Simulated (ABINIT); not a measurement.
# Beyond one shot: AgBr (F-43m), part 2 of 2

How far does self-consistency move the gap of AgBr (F-43m)?

ABINIT 10.8.3; LDA and many-body steps on it, plane waves. Known limits of the many-body steps: not at the basis limit; d shell near the gap, gap tends to lie low; no spin-orbit coupling; coarse k mesh.

So far. Step 10 (evGW, cycle 1): Against G0W0 in ABINIT (4×4×4 mesh, 69 bands, screening to 106.1 eV, Godby-Needs plasmon pole), the gap moves by +0.698 eV. Step 13 (evGW, cycle 2): Against the cycle before, the gap moves by +0.092 eV.

## (16) evGW, cycle 3

This step: evGW on LDA, plane waves, norm-conserving pseudopotentials.

File run.abi:

```
acell 3*1.0 Angstrom
rprim 
  -0.000000000000 3.119896340000 3.119896340000
  3.119896340000 -0.000000000000 3.119896340000
  3.119896340000 3.119896340000 -0.000000000000
ntypat 2
znucl 47 35
natom 2
typat 1 2
xred 
  0.000000000000 0.000000000000 0.000000000000
  0.750000000000 0.750000000000 0.750000000000
pp_dirpath "pseudos"
pseudos "Ag.upf, Br.upf"
ecut 39
ngkpt 4 4 4
nshiftk 1
shiftk 0 0 0
kptopt 1
chksymbreak 0
istwfk *1
occopt 1
irdwfk 1
optdriver 4
nband 69
gwcalctyp 10
ecutsigx 39
symsigma 1
nkptgw 8
kptgw 
  0.0000000000 0.0000000000 0.0000000000
  0.2500000000 0.0000000000 0.0000000000
  0.5000000000 0.0000000000 0.0000000000
  0.2500000000 0.2500000000 0.0000000000
  0.5000000000 0.2500000000 0.0000000000
  -0.2500000000 0.2500000000 0.0000000000
  0.5000000000 0.5000000000 0.0000000000
  -0.2500000000 0.5000000000 0.2500000000
bdgw 
  6 20
  6 20
  6 20
  6 20
  6 20
  6 20
  6 20
  6 20
ecuteps 3.9
irdscr 1
ppmodel 1
irdqps 1
indata_prefix "in"
outdata_prefix "out"
tmpdata_prefix "tmp"
```

On the command line:

```console
OMP_NUM_THREADS=1 mpirun -n 8 abinit run.abi > log
```

Wall time 49 s (8 MPI ranks of Arm Neoverse V1, shared host); peak memory 3 GiB; 6.6 min of CPU time.

Numbers from this step:

| Quantity | Value |
| --- | --- |
| quasiparticle gap on the mesh | 2.866 eV |
| gap of the density functional on the mesh | 0.7856 eV |
| k of the valence top | 0, 0, 0 |
| k of the conduction bottom | 0, 0, 0 |
| least direct quasiparticle gap on the computed points | 2.866 eV |

Against the cycle before, the gap moves by +0.016 eV.

## (17) Screening, 4×4×4 mesh, 69 bands, screening to 106.1 eV

This step: RPA screening on LDA, plane waves, norm-conserving pseudopotentials.

File run.abi:

```
acell 3*1.0 Angstrom
rprim 
  -0.000000000000 3.119896340000 3.119896340000
  3.119896340000 -0.000000000000 3.119896340000
  3.119896340000 3.119896340000 -0.000000000000
ntypat 2
znucl 47 35
natom 2
typat 1 2
xred 
  0.000000000000 0.000000000000 0.000000000000
  0.750000000000 0.750000000000 0.750000000000
pp_dirpath "pseudos"
pseudos "Ag.upf, Br.upf"
ecut 39
ngkpt 4 4 4
nshiftk 1
shiftk 0 0 0
kptopt 1
chksymbreak 0
istwfk *1
occopt 1
irdwfk 1
optdriver 3
nband 69
ecuteps 3.9
inclvkb 2
awtr 1
symchi 1
gwcalctyp 10
mbpt_sciss 2.366 eV
nqptdm 1
qptdm 
  0 0 0
indata_prefix "in"
outdata_prefix "out"
tmpdata_prefix "tmp"
```

The job ended after 4 s (8 MPI ranks; peak memory 1.1 GiB).

This step gave:

| Property | Result |
| --- | --- |
| ε∞ with local fields, on this mesh, along the program's q direction | 5.067 |
| the same without local fields | 5.433 |
| plasma frequency | 24.30 eV |
| plane waves in the screening matrix | 169 |

This screening uses the functional's bands under a rigid shift, the mean opening of the cycle before.

## (18) Screening, 4×4×4 mesh, 69 bands, screening to 106.1 eV

This step: RPA screening on LDA from quasiparticle energies, plane waves, norm-conserving pseudopotentials.

Changes to run.abi since step 17:

```diff
@@ -29,7 +29,13 @@
 symchi 1
+irdqps 1
 gwcalctyp 10
-mbpt_sciss 2.366 eV
-nqptdm 1
+nqptdm 7
 qptdm 
-  0 0 0
+  0.2500000000 0.0000000000 0.0000000000
+  0.5000000000 0.0000000000 0.0000000000
+  0.2500000000 0.2500000000 0.0000000000
+  0.5000000000 0.2500000000 0.0000000000
+  -0.2500000000 0.2500000000 0.0000000000
+  0.5000000000 0.5000000000 0.0000000000
+  -0.2500000000 0.5000000000 0.2500000000
 indata_prefix "in"
```

File mrgscr.stdin:

```
2
merged
q0_SCR
out_SCR
1
```

On the command line:

```console
OMP_NUM_THREADS=1 mpirun -n 8 abinit run.abi > log; mrgscr < mrgscr.stdin
```

Elapsed: 10 s, on 8 MPI ranks; peak memory 1.3 GiB; 80 s of CPU time.

This step gave:

| Quantity | Value |
| --- | --- |
| plasma frequency | 24.30 eV |
| plane waves in the screening matrix | 169 |

This screening reads the quasiparticle levels of the cycle before.

## (19) evGW, cycle 4

This step: evGW on LDA, plane waves, norm-conserving pseudopotentials.

Changes to run.abi since step 18:

```diff
@@ -23,12 +23,10 @@
 irdwfk 1
-optdriver 3
+optdriver 4
 nband 69
-ecuteps 3.9
-inclvkb 2
-awtr 1
-symchi 1
-irdqps 1
 gwcalctyp 10
-nqptdm 7
-qptdm 
+ecutsigx 39
+symsigma 1
+nkptgw 8
+kptgw 
+  0.0000000000 0.0000000000 0.0000000000
   0.2500000000 0.0000000000 0.0000000000
@@ -40,2 +38,15 @@
   -0.2500000000 0.5000000000 0.2500000000
+bdgw 
+  6 20
+  6 20
+  6 20
+  6 20
+  6 20
+  6 20
+  6 20
+  6 20
+ecuteps 3.9
+irdscr 1
+ppmodel 1
+irdqps 1
 indata_prefix "in"
```

On the command line:

```console
OMP_NUM_THREADS=1 mpirun -n 8 abinit run.abi > log
```

It took 51 s on 8 MPI ranks; peak memory 3 GiB.

Numbers from this step:

```yaml
quasiparticle_gap_on_the_mesh: 2.87 eV
gap_of_the_density_functional_on_the_mesh: 0.7856 eV
k_of_the_valence_top: 0, 0, 0
k_of_the_conduction_bottom: 0, 0, 0
least_direct_quasiparticle_gap_on_the_computed_points: 2.87 eV
```

Against the cycle before, the gap moves by +0.004 eV.

## (20) The runs together

Times are wall times on 8 MPI ranks of Arm Neoverse V1, shared host, good to a factor of about two. A run's time includes the screening step that it read.

```csv
run,mesh,bands,screening cutoff (eV),DFT gap (eV),gap on the mesh (eV),direct (eV),ε∞ used,time
G0W0,4×4×4,69,106.1,0.786,2.060,2.060,10.80,15 s
"evGW0, cycle 1",4×4×4,69,106.1,0.786,2.373,2.373,10.80,61 s
"evGW0, cycle 2",4×4×4,69,106.1,0.786,2.293,2.293,10.80,61 s
"evGW0, cycle 3",4×4×4,69,106.1,0.786,2.295,2.295,10.80,61 s
"evGW, cycle 1",4×4×4,69,106.1,0.786,2.758,2.758,5.65,64 s
"evGW, cycle 2",4×4×4,69,106.1,0.786,2.850,2.850,5.16,64 s
"evGW, cycle 3",4×4×4,69,106.1,0.786,2.866,2.866,5.08,64 s
"evGW, cycle 4",4×4×4,69,106.1,0.786,2.870,2.870,5.07,65 s
```

## (21) Summary of results

```json
{"G0W0": "2.060 eV", "evGW0, cycle 1": "2.373 eV", "evGW0, cycle 2": "2.293 eV", "evGW0, cycle 3": "2.295 eV", "evGW, cycle 1": "2.758 eV", "evGW, cycle 2": "2.850 eV", "evGW, cycle 3": "2.866 eV", "evGW, cycle 4": "2.870 eV", "known limits": "not at the basis limit; d shell near the gap, gap tends to lie low; no spin-orbit coupling; coarse k mesh"}
```

Only the bands that the input lists are updated; the others, empty or deep, keep the functional's energies or take a rigid shift. The evGW loop starts from the last levels of evGW0, so its cycles and time come on top of those. evGW0 ends at 2.29 eV, +0.24 eV from G0W0, after 3 cycles that took 2.5 min beside the first screening; the last moved the gap by 0.002 eV. evGW ends at 2.87 eV, +0.81 eV from G0W0, after 4 cycles that took 4.3 min beside the first screening; the last moved the gap by 0.004 eV. The first cycle of evGW0 takes the full correction, without the factor Z, so it overshoots the one-shot value. Bands and cutoff are finite, so the gap is not at the basis limit. The miss can reach some tenths of an eV and take either sign; the mesh is an error of its own. The 4×4×4 mesh is coarse for this cell, which bears on the long-range parts of exchange and screening. In the updated screening the q = 0 part is built from Kohn-Sham bands under a rigid shift, the other q from the quasiparticle levels. A d shell, filled or nearly so, lies near the gap. One-shot GW converges very slowly in bands there, not always from below, and on a semilocal start the gap tends to come out low; starts rich in exact exchange can overshoot instead. The many-body steps are scalar-relativistic: spin-orbit coupling is not in them.

[Paths, hosts, dates, memory and timing lines, banners, echoed tables and standing remarks are left out of the program output.]

[Logs are printed without paths, hosts, clocks, repeated set-up lines and the standing remarks that a program may print on its own settings, such as how far it seeks lower states.]

[Runs of the session that timed out or met a known fault of the program may be left out.]

[Hosts, paths, dates, database ids (printed as entryN), source tags and the programs' standing remarks are cut or masked in the printed files.]

[G0W0 gaps are taken among the corrected bands and points alone; a level outside them can change the order at an edge.]

[Where the unnamed code stands beside ABINIT at settings called matched, ABINIT's density can come from a denser mesh and the files from another edition; pairs whose starting gaps differed by over 0.03 eV were left out, so agreement reads better than it is.]
